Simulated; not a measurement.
**Angle-resolved view of trilayer HfSeS**

Aim: the bands that angle-resolved photoemission would see on trilayer HfSeS, and the vacuum level.

Calculated with an electronic-structure code; DFT, PBEsol, plane-wave PAW, default files, scalar-relativistic, in the first sound run; inputs show where later runs differ.

### 1. Starting point

Symmetry: P3m1, No. 156, trigonal system. Conventional cell: a = 3.702 Å, b = 3.702 Å, c = 6.283 Å, α = 90.00°, β = 90.00°, γ = 120.00°. Nearest to Hf lie 3 S at 2.54 Å and 3 Se at 2.67 Å. Nearest to Se lie 3 Hf at 2.67 Å. Nearest to S lie 3 Hf at 2.54 Å. Farther neighbours and most contacts between anions are not listed.

Structure file:

```cif
data_structure
_symmetry_space_group_name_H-M 'P 1'
_symmetry_Int_Tables_number 1
_cell_length_a 3.7020
_cell_length_b 3.7020
_cell_length_c 6.2832
_cell_angle_alpha 90.000
_cell_angle_beta 90.000
_cell_angle_gamma 120.000
_cell_volume 74.57
loop_
_atom_site_label
_atom_site_type_symbol
_atom_site_fract_x
_atom_site_fract_y
_atom_site_fract_z
_atom_site_occupancy
Hf1 Hf 0.00000 0.00000 0.98812 1
Se2 Se 0.33333 0.66667 0.24248 1
S3 S 0.66667 0.33333 0.76939 1
```

### 2. The crystal that the slab is cut from

The crystal itself, as given and without relaxation, is the reference for what the surface changes.

input.yaml

```yaml
crystal:
  lattice:
    - [3.7020407655, 0.0, 0.0]
    - [-1.8510203828, 3.2060613488, 0.0]
    - [0.0, 0.0, 6.2831612907]
  atoms:
    - { symbol: Hf, position: [0.0, 0.0, 0.98812109] }
    - { symbol: Se, position: [0.3333333333, 0.6666666667, 0.24248426] }
    - { symbol: S, position: [0.6666666667, 0.3333333333, 0.76939465] }
kpoints:
  mp_grid: { grid: [6, 6, 4] }
scf:
  occupations: { method: fermi_dirac, width: 0.02 }
  n_extra_bands: 4
hamiltonian:
  xc: pbesol
  pseudopotentials: { kind: paw }
output:
  forces: true
  stress: true
```

Launch:

```
$ dft run input.yaml --threads 4 --pin off --max-ram 14336MiB --backend cpu --events-out ev --progress --plain --runs-dir out
```

Numbers of over 12 decimals in the logs are rounded to 6 here.

What it wrote:

```text
scf.n_extra_bands = 4 over 24 filled bands (N_el = 48.0): the run solves 28 bands
Engine: dft, aarch64-unknown-linux-gnu
Pseudopotentials: kind: paw
Pseudopotential: Hf, paw, valence charge 26, recommended cutoff 420 eV (normal), Hf.paw
Pseudopotential: Se, paw, valence charge 16, recommended cutoff 420 eV (normal), Se.paw
Pseudopotential: S, paw, valence charge 6, recommended cutoff 420 eV (normal), S.paw
Functional definition: PBEsol
  exchange = pbesol_x
  correlation = pbesol_c
Crystal: 3 atoms, lattice volume = 74.575 Å³
Basis set: ecut = 420 eV, 1461 PW (Γ), exchange–correlation on 50×50×90 points (8 copies of the dense FFT grid, shifted against one another)
Bands: 28, of which v1, the nominal top of the filled ones, is band 24 counted from 1 (23 counted from 0)
Symmetry: 6 space group operations
Space group: P3m1 (ITA 156), of the structure as read, at distance tolerance 4.2e-5 Å
k-points: 24 of 144 (time reversal used)
Non-local potential: Hf, projectors of the file, l = 0: 3, l = 1: 2, l = 2: 2, l = 3: 3
Non-local potential: Se, projectors of the file, l = 0: 2, l = 1: 2, l = 2: 3, l = 3: 1
Non-local potential: S, projectors of the file, l = 0: 2, l = 1: 2, l = 2: 2
PAW form: soft (Blöchl's): semilocal exchange-correlation on the pseudo side does not see the compensation charge
PAW frozen core: Hf, regenerated for the run's functional, and the local potential with it (the file was generated under x = pbe(κ = 0.804, μ = 0.219515), c = pbe(β = 0.066725))
PAW frozen core: Se, regenerated for the run's functional, and the local potential with it (the file was generated under x = pbe(κ = 0.804, μ = 0.219515), c = pbe(β = 0.066725))
PAW frozen core: S, regenerated for the run's functional, and the local potential with it (the file was generated under x = pbe(κ = 0.804, μ = 0.219515), c = pbe(β = 0.066725))
PAW one-centre angular grid: Hf, 590 points (default); XC on 64 Gauss nodes
PAW one-centre angular grid: Se, 590 points (default); XC on 64 Gauss nodes
PAW one-centre angular grid: S, 110 points (default); XC on 64 Gauss nodes
Initial density: superposition of atomic densities (neutral atoms: chi_scale 0, normalization atom), corrected by the library's trained network
Initial wavefunctions: pseudopotential atomic-orbital guess
Functional: x = pbesol(κ = 0.804, μ = 0.123457), c = pbesol(β = 0.046)
SCF iter   1: F=—  HF=-21911.459735 eV  |F-HF|=—  |Δ(HF+E_count)|=         —  Δρ=4.14e-3  dr2=2.61e-2  ethr=1.77e-3  ⟨swp⟩=5.9  Hψ=2495  notcnv=0
preconditioner: auto → Resta (q_TF=auto, 2.535 Å⁻¹)  ε∞=5.2  [insulator: Δε(μ)=0.649 eV  Ē_g=11.497 eV  σ=0.020 eV  W_gap=1.00  n_scr=22 (ndim 8)  ℏωp=23.6 eV  f_vac=0.152  D(μ)=0.00/eV (n_scr^D=0)  ε∞_Penn≈5.2]
SCF iter   2: F=—  HF=-21911.454463 eV  |F-HF|=—  |Δ(HF+E_count)|=   5.27e-3  Δρ=1.41e-3  dr2=1.80e-3  ethr=5.45e-5  ⟨swp⟩=2.0  Hψ=1103  notcnv=0
SCF iter   3: F=—  HF=-21911.454468 eV  |F-HF|=—  |Δ(HF+E_count)|=   4.24e-6  Δρ=6.00e-4  dr2=2.50e-4  ethr=3.76e-6  ⟨swp⟩=2.0  Hψ=1062  notcnv=0
SCF iter   4: F=—  HF=-21911.454551 eV  |F-HF|=—  |Δ(HF+E_count)|=   8.34e-5  Δρ=2.71e-4  dr2=7.90e-5  ethr=5.22e-7  ⟨swp⟩=2.0  Hψ=1240  notcnv=0
SCF iter   5: F=—  HF=-21911.454555 eV  |F-HF|=—  |Δ(HF+E_count)|=   3.95e-6  Δρ=7.90e-5  dr2=6.00e-6  ethr=1.65e-7  ⟨swp⟩=2.0  Hψ=1084  notcnv=0
SCF iter   6: F=—  HF=-21911.454563 eV  |F-HF|=—  |Δ(HF+E_count)|=   8.37e-6  Δρ=3.78e-5  dr2=1.54e-6  ethr=1.25e-8  ⟨swp⟩=2.0  Hψ=1224  notcnv=0
SCF iter   7: F=—  HF=-21911.454566 eV  |F-HF|=—  |Δ(HF+E_count)|=   2.75e-6  Δρ=1.08e-5  dr2=1.53e-7  ethr=3.22e-9  ⟨swp⟩=2.0  Hψ=1248  notcnv=0
SCF iter   8: F=-21911.454566 eV  HF=-21911.454566 eV  |F-HF|=1.79e-8  |Δ(HF+E_count)|=   2.42e-7  Δρ=3.48e-6  dr2=1.40e-8  ethr=2.08e-10  ⟨swp⟩=4.2  Hψ=2465  notcnv=0
SCF 1 converged in 8 iterations: F = -21911.454566 eV  dr2 = 1.40e-8
  greatest PAW one-centre occupation: 1.000 electrons in one spin orbital (limit 2), on the Se atom at site 1 (counted from 0), in its partial waves of l = 2
SCF converged after 8 iterations
Free energy (F): -21911.454566 eV
Harris-Foulkes:  -21911.454566 eV  (|F-HF|=1.79e-8)
Internal energy: -21911.454566 eV  (E = F + TS)
E sigma→0 (E₀):  -21911.454566 eV
Fermi energy:    9.483141 eV
--- Per-component energies (eV) ---
  E_band       = -591.458403
  E_kinetic    = 645.989522
  E_local      = -10896.947772  (includes V_loc(G=0)·N_el)
  E_nonlocal   = -1802.925430
  E_hartree    = 5138.582283
  E_xc         = -496.582013
  E_vxc        = -450.652086  (∫ρ·V_xc dr)
  E_paw        = -9257.757782  (= ΣΔE_a)
  E_vpaw       = 1635.912437  (= ΣTr[D̂ρ^β])
  E_aug_tail   = -0.000568  (compensation charges beyond the density's cutoff)
  E_ewald      = -5244.134298
  E_core_change = 2.321491  (= ΣΔE_core)
  E_smearing   = -0.000000  (= −TS)
  E_closure    = 0.000000  (closes the sum)
  Σ components = -21911.454566   (vs F -21911.454566, Δ=0.00e0)
--- Forces (eV/Å), atoms counted from 1 ---
  atom   1  Hf    -0.00000000     0.00000000    -0.06653141
  atom   2  Se    -0.00000000    -0.00000000     0.03935087
  atom   3  S      0.00000000     0.00000000     0.02711307
  max |Σ_I F_I| component: 6.75e-5 eV/Å
--- Stress (GPa, compression-positive) ---
       -1.794148       0.000000      -0.000000
        0.000000      -1.794148       0.000000
       -0.000000       0.000000      -0.370257
  P = ⅓ Tr σ = -1.3195 GPa (-13.195 kbar)
```

It took 1.4 s on 4 threads of Arm Neoverse V2, shared host; peak memory 0.37 GiB.

Numbers from this step:

- free energy: -21911.4546 eV
- Fermi energy: 9.483 eV
- gap by band count: 0.6914 eV
- symmetry operations: 6
- pressure: -1.320 GPa

The run ends at a pressure of -1.32 GPa, with forces up to 0.067 eV/Å.

### 3. Relaxation

System of this step: HfSeS. The cell holds 9 atoms: 3 Se, 3 Hf and 3 S. Its edges and angles: a = 3.702 Å, b = 3.702 Å, c = 30.539 Å, α = 90.0°, β = 90.0°, γ = 120.0°. It derives from HfSeS. How the cell was made: sheets cut from a layered crystal; 3 sheets. Regions: L1, 1 atom (1 Se); L2, 1 atom (1 Hf); L3, 1 atom (1 S); mid, 1 atom (1 Hf); rest, 5 atoms (2 Se, 2 S and 1 Hf). Vacuum lies along c.

Levels and vacuum steps follow bond lengths, so the atoms are relaxed first. A dipole correction cancels the field between unlike faces. A dispersion term is on, which sets the spacing of the sheets.

input.yaml

```yaml
crystal:
  lattice:
    - [3.702040766, 0.0, 0.0]
    - [-1.851020383, 3.206061349, 0.0]
    - [0.0, 0.0, 30.538820906]
  atoms:
    - { symbol: Se, position: [0.333333333, 0.666666667, 0.75441095] }
    - { symbol: Hf, position: [0.0, 0.0, 0.702077403] }
    - { symbol: S, position: [0.666666667, 0.333333333, 0.657075879] }
    - { symbol: Se, position: [0.333333333, 0.666666667, 0.548667536] }
    - { symbol: Hf, position: [0.0, 0.0, 0.496333989] }
    - { symbol: S, position: [0.666666667, 0.333333333, 0.451332464] }
    - { symbol: Se, position: [0.333333333, 0.666666667, 0.342924121] }
    - { symbol: Hf, position: [0.0, 0.0, 0.290590574] }
    - { symbol: S, position: [0.666666667, 0.333333333, 0.24558905] }
kpoints:
  mp_grid: { grid: [6, 6, 1] }
scf:
  occupations: { method: fermi_dirac, width: 0.02 }
  n_extra_bands: 9
hamiltonian:
  xc: pbesol
  pseudopotentials: { kind: paw }
  dispersion: d3bj
output:
  forces: true
  write_potential: true
  volumetric_format: []
efield:
  axis: 3
  dipole_correction: true
relax:
  f_tol: 0.03
  max_steps: 45
```

What it wrote:

```text
[...]
Crystal: 9 atoms, lattice volume = 362.464 Å³
Basis set: ecut = 420 eV, 7099 PW (Γ), exchange–correlation on 50×50×432 points (8 copies of the dense FFT grid, shifted against one another)
Bands: 81, of which v1, the nominal top of the filled ones, is band 72 counted from 1 (71 counted from 0)
Symmetry: 6 space group operations
[...]
k-points: 7 of 36 (time reversal used)
[...]
SCF iter   1: F=—  HF=-65736.799810 eV  |F-HF|=—  |Δ(HF+E_count)|=         —  Δρ=3.50e-3  dr2=1.10e-1  ethr=1.77e-3  p=0.016 e·Å  D=7.86e-3 V/Å  ΔV_dip=-0.24 eV  dr2_dipole=1.88e-2  V_vac-E_F(+/−)=5.36/5.60 eV  ⟨swp⟩=7.1  Hψ=2013  notcnv=0
efield: sawtooth ramp at fractional position 0.9500 (placed from the atoms, in the widest stretch of the axis that holds none; the zero of the levels goes with the place), width 0.1000; the density the first Hamiltonian is built on has a dipole p = 0.016 e·Å; the dipole correction subtracts the counter field D = 7.86e-3 V/Å, which shifts the + side's vacuum level by -0.24 eV against the − side's; the planar-averaged density in the ramp window peaks in size at 8.5e-5 e/Å³
[...]
SCF iter   2: F=—  HF=-65736.776884 eV  |F-HF|=—  |Δ(HF+E_count)|=   2.29e-2  Δρ=1.10e-3  dr2=8.10e-3  ethr=7.62e-5  p=-0.021 e·Å  D=-1.05e-2 V/Å  ΔV_dip=0.32 eV  dr2_dipole=4.55e-3  V_vac-E_F(+/−)=5.61/5.29 eV  ⟨swp⟩=3.3  Hψ=1065  notcnv=0  defer=13
[...]
SCF iter   6: F=-65736.777225 eV  HF=-65736.777219 eV  |F-HF|=5.64e-6  |Δ(HF+E_count)|=   4.69e-6  Δρ=3.48e-5  dr2=6.19e-6  ethr=1.56e-8  p=-0.006 e·Å  D=-3.10e-3 V/Å  ΔV_dip=0.09 eV  dr2_dipole=2.01e-8  V_vac-E_F(+/−)=5.49/5.40 eV  ⟨swp⟩=12.1  Hψ=5856  notcnv=0
SCF 1 converged in 6 iterations: F = -65736.777225 eV  dr2 = 6.19e-6
[...]
relax step   1: F+E_penalty+E_count = -65736.77722507 eV  Δ(F+E_penalty+E_count) = +0.000e0 eV  max|allowed force component| = 1.291e-1 eV/Å  Δτ_max = 0.0000 Å  (6 SCF iters, dr2 threshold 2.25e-5 eV, accepted)
[...]
iter 1 solved again at ethr=2.03e-4 eV; its pass at ethr=3.10e-3 eV (dr2=2.93e-1 eV) is discarded
SCF iter   1: F=—  HF=-65736.890700 eV  |F-HF|=—  |Δ(HF+E_count)|=         —  Δρ=9.61e-3  dr2=2.99e-1  ethr=2.03e-4  p=-0.006 e·Å  D=-3.10e-3 V/Å  ΔV_dip=0.09 eV  dr2_dipole=1.00e-3  V_vac-E_F(+/−)=5.48/5.38 eV  ⟨swp⟩=2.0  Hψ=2120  notcnv=0  defer=16
efield: sawtooth ramp at fractional position 0.9500 (handed on by an earlier solve), width 0.1000; the density the first Hamiltonian is built on has a dipole p = -0.006 e·Å; the dipole correction subtracts the counter field D = -3.10e-3 V/Å, which shifts the + side's vacuum level by +0.09 eV against the − side's; the planar-averaged density in the ramp window peaks in size at 8.7e-6 e/Å³
[...]
SCF iter   2: F=—  HF=-65736.853763 eV  |F-HF|=—  |Δ(HF+E_count)|=   3.69e-2  Δρ=4.81e-3  dr2=7.60e-2  ethr=2.03e-4  p=-0.015 e·Å  D=-7.34e-3 V/Å  ΔV_dip=0.22 eV  dr2_dipole=1.90e-4  V_vac-E_F(+/−)=5.36/5.14 eV  ⟨swp⟩=2.9  Hψ=825  notcnv=0  defer=15
[...]
SCF iter   8: F=-65736.845684 eV  HF=-65736.845684 eV  |F-HF|=9.83e-8  |Δ(HF+E_count)|=   5.79e-7  Δρ=7.65e-6  dr2=4.51e-7  ethr=7.23e-10  p=-0.012 e·Å  D=-5.98e-3 V/Å  ΔV_dip=0.18 eV  dr2_dipole=1.11e-7  V_vac-E_F(+/−)=5.52/5.34 eV  ⟨swp⟩=10.7  Hψ=5182  notcnv=0
SCF 2 converged in 8 iterations: F = -65736.845684 eV  dr2 = 4.51e-7
[...]
relax step   2: F+E_penalty+E_count = -65736.84568354 eV  Δ(F+E_penalty+E_count) = -6.846e-2 eV  max|allowed force component| = 1.056e-1 eV/Å  Δτ_max = 0.1925 Å  (8 SCF iters, dr2 threshold 1.04e-6 eV, accepted)
SCF iter   1: F=—  HF=-65736.949612 eV  |F-HF|=—  |Δ(HF+E_count)|=         —  Δρ=9.68e-3  dr2=3.01e-1  ethr=2.16e-3  p=-0.012 e·Å  D=-5.98e-3 V/Å  ΔV_dip=0.18 eV  dr2_dipole=8.36e-4  V_vac-E_F(+/−)=5.51/5.33 eV  ⟨swp⟩=5.6  Hψ=1384  notcnv=0  defer=1
[...]
SCF iter  10: F=-65736.903279 eV  HF=-65736.903279 eV  |F-HF|=9.27e-9  |Δ(HF+E_count)|=   2.74e-8  Δρ=1.29e-6  dr2=1.43e-8  ethr=6.94e-11  p=-0.005 e·Å  D=-2.59e-3 V/Å  ΔV_dip=0.08 eV  dr2_dipole=1.54e-10  V_vac-E_F(+/−)=5.48/5.40 eV  ⟨swp⟩=9.6  Hψ=4111  notcnv=0
SCF 3 converged in 10 iterations: F = -65736.903279 eV  dr2 = 1.43e-8
relax step   3: F+E_penalty+E_count = -65736.90327938 eV  Δ(F+E_penalty+E_count) = -5.760e-2 eV  max|allowed force component| = 1.462e-1 eV/Å  Δτ_max = 0.1953 Å  (10 SCF iters, accepted)
[...]
relax step   4: F+E_penalty+E_count = -65736.93352526 eV  Δ(F+E_penalty+E_count) = -3.025e-2 eV  max|allowed force component| = 1.391e-1 eV/Å  Δτ_max = 0.1942 Å  (7 SCF iters, dr2 threshold 1.43e-5 eV, accepted)
[...]
relax step   5: F+E_penalty+E_count = -65736.93568766 eV  Δ(F+E_penalty+E_count) = -2.162e-3 eV  max|allowed force component| = 4.467e-2 eV/Å  Δτ_max = 0.0593 Å  (5 SCF iters, dr2 threshold 1.75e-5 eV, accepted)
SCF iter   1: F=—  HF=-65736.936233 eV  |F-HF|=—  |Δ(HF+E_count)|=         —  Δρ=7.69e-4  dr2=1.86e-3  ethr=1.27e-5  p=-0.005 e·Å  D=-2.57e-3 V/Å  ΔV_dip=0.08 eV  dr2_dipole=1.48e-5  V_vac-E_F(+/−)=5.47/5.39 eV  ⟨swp⟩=3.0  Hψ=1140  notcnv=0  defer=14
[...]
SCF iter   7: F=-65736.936072 eV  HF=-65736.936072 eV  |F-HF|=2.10e-9  |Δ(HF+E_count)|=   2.71e-8  Δρ=2.04e-6  dr2=1.78e-8  ethr=6.94e-11  p=-0.006 e·Å  D=-2.91e-3 V/Å  ΔV_dip=0.09 eV  dr2_dipole=7.07e-10  V_vac-E_F(+/−)=5.48/5.39 eV  ⟨swp⟩=9.4  Hψ=4170  notcnv=0
SCF 6 converged in 7 iterations: F = -65736.936072 eV  dr2 = 1.78e-8
relax step   6: F+E_penalty+E_count = -65736.93607182 eV  Δ(F+E_penalty+E_count) = -3.842e-4 eV  max|allowed force component| = 1.846e-3 eV/Å  Δτ_max = 0.0154 Å  (7 SCF iters, accepted)
NSCF: frozen V_eff on 7 k-points
the band table was solved once a step of the walk had ended and its energy, with any forces and stress, was formed, with the checks that follow a solve (2597 applications of the Hamiltonian). They found nothing against the state; the energy, forces and stress were not computed again (output.eigenvalues in the input reference)
WARN: The input density's exchange-correlation potential varies sharply where the density is thin. Do not read a vacuum level from v_tot or v_xc, or from such a field of the output density. On a cell that repeats whose density bears no net charge and no dipole along the vacuum's axis use v_es (v_loc + v_h of the components); under efield.dipole_correction with no amplitude use v_es + v_field, which holds any external [...]
SCF converged after 7 iterations
Free energy (F): -65736.936072 eV
[...]
Internal energy: -65736.936072 eV  (E = F + TS)
E sigma→0 (E₀):  -65736.936072 eV
Fermi energy:    3.802996 eV
Dipole field:    D = -0.002934 V/Å  (p = -0.005877 e·Å, saw-weighted, corrected)
Work function:   Φ+ = 5.4773 eV   Φ− = 5.3877 eV
Levels:          The Fermi level and band energies are counted from a zero that moves with the ramp; work functions are not
[...]
--- Forces (eV/Å), atoms counted from 1 ---
  atom   1  Se     0.00000000     0.00000000     0.00106413
  atom   2  Hf    -0.00000000     0.00000000     0.00090278
  atom   3  S      0.00000000     0.00000000     0.00138643
  atom   4  Se     0.00000000     0.00000000     0.00184834
  atom   5  Hf     0.00000000     0.00000000    -0.00171820
  atom   6  S      0.00000000     0.00000000    -0.00026965
  atom   7  Se     0.00000000     0.00000000    -0.00137533
  atom   8  Hf     0.00000000     0.00000000    -0.00107389
  atom   9  S      0.00000000     0.00000000    -0.00074655
  max |Σ_I F_I| component: 1.81e-5 eV/Å
--- Band table (eV; the first three rows and the last of 7) ---
  k-point 0: bands = [... 68 lower, 3.3577, 3.3577, 3.4465, 3.4465, 4.9123, 4.9123, 4.9473, 4.9473, ... 5 higher]
  k-point 1: bands = [... 68 lower, 2.7169, 2.7864, 2.8284, 3.2151, 4.7864, 4.8371, 4.8671, 5.7242, ... 5 higher]
  k-point 2: bands = [... 68 lower, 2.2429, 2.2458, 2.3594, 2.6801, 4.3346, 4.3685, 4.3955, 6.4806, ... 5 higher]
  k-point 6: bands = [... 68 lower, 1.3855, 1.4973, 1.5105, 1.5624, 5.5208, 5.6156, 5.6834, 6.1912, ... 5 higher]
--- Relaxed structure (6 steps of the walk, 6 accepted, 0 SCFs on fresh bases) ---
  F+E_penalty+E_count = -65736.93607182 eV   max|allowed force component| = 1.846e-3 eV/Å
  atoms:
    - { symbol: Se, position: [0.333333, 0.666667, 0.734287] }
    - { symbol: Hf, position: [0, 0, 0.682136] }
    - { symbol: S, position: [0.666667, 0.333333, 0.637546] }
    - { symbol: Se, position: [0.333333, 0.666667, 0.548285] }
    - { symbol: Hf, position: [0, 0, 0.496290] }
    - { symbol: S, position: [0.666667, 0.333333, 0.451765] }
    - { symbol: Se, position: [0.333333, 0.666667, 0.362518] }
    - { symbol: Hf, position: [0, 0, 0.310390] }
    - { symbol: S, position: [0.666667, 0.333333, 0.265786] }
```

The job ended after 31 s (4 threads; peak memory 0.99 GiB).

Step by step:

```csv
step,energy less that of the first step (eV),largest force component (eV/Å)
1,0.0000,0.1291
2,-0.0685,0.1056
3,-0.1261,0.1462
4,-0.1563,0.1391
5,-0.1585,0.0447
6,-0.1588,0.0018
```

Forces are held to the 6 operations that the run works with; a distortion that breaks them can't arise in this run.

The atoms that moved most (Å):

```csv
atom,dx,dy,dz,length
S9,0.000,0.000,0.617,0.617
Se1,0.000,0.000,-0.615,0.615
Hf2,0.000,0.000,-0.609,0.609
Hf8,0.000,0.000,0.605,0.605
Se7,0.000,0.000,0.598,0.598
S3,0.000,0.000,-0.596,0.596
S6,0.000,0.000,0.013,0.013
Se4,0.000,0.000,-0.012,0.012
```

The relaxed structure:

```cif
data_structure
_symmetry_space_group_name_H-M 'P 1'
_symmetry_Int_Tables_number 1
_cell_length_a 3.7020
_cell_length_b 3.7020
_cell_length_c 30.5388
_cell_angle_alpha 90.000
_cell_angle_beta 90.000
_cell_angle_gamma 120.000
_cell_volume 362.46
loop_
_atom_site_label
_atom_site_type_symbol
_atom_site_fract_x
_atom_site_fract_y
_atom_site_fract_z
_atom_site_occupancy
Se1 Se 0.33333 0.66667 0.73429 1
Hf2 Hf 0.00000 0.00000 0.68214 1
S3 S 0.66667 0.33333 0.63755 1
Se4 Se 0.33333 0.66667 0.54829 1
Hf5 Hf 0.00000 0.00000 0.49629 1
S6 S 0.66667 0.33333 0.45176 1
Se7 Se 0.33333 0.66667 0.36252 1
Hf8 Hf 0.00000 0.00000 0.31039 1
S9 S 0.66667 0.33333 0.26579 1
```

This step gave:

```yaml
free_energy: -65736.9361 eV
fermi_energy: 3.803 eV
gap_on_the_k_mesh: 0.7251 eV
ionisation_potential_upper_face: 5.834 eV
upper_vacuum_level_less_the_lowest_empty_level_kohn_sham_affinity: 5.109 eV
ionisation_potential_lower_face: 5.745 eV
```

Moves this large partly reflect the lattice, which isn't this functional's own: the parent crystal stands at -1.3 GPa.

(Continued in part 2 of 4.)

[Logs are printed without paths, hosts, clocks, repeated set-up lines and the standing remarks that a program may print on its own settings, such as how far it seeks lower states.]

[Hosts, paths, dates, database ids (printed as entryN), source tags and the programs' standing remarks are cut or masked in the printed files.]

[Maps of the electrostatic potential energy from the program leave out the sawtooth potential of an applied field or a dipole correction, so their vacuum need not be flat; work functions include it.]
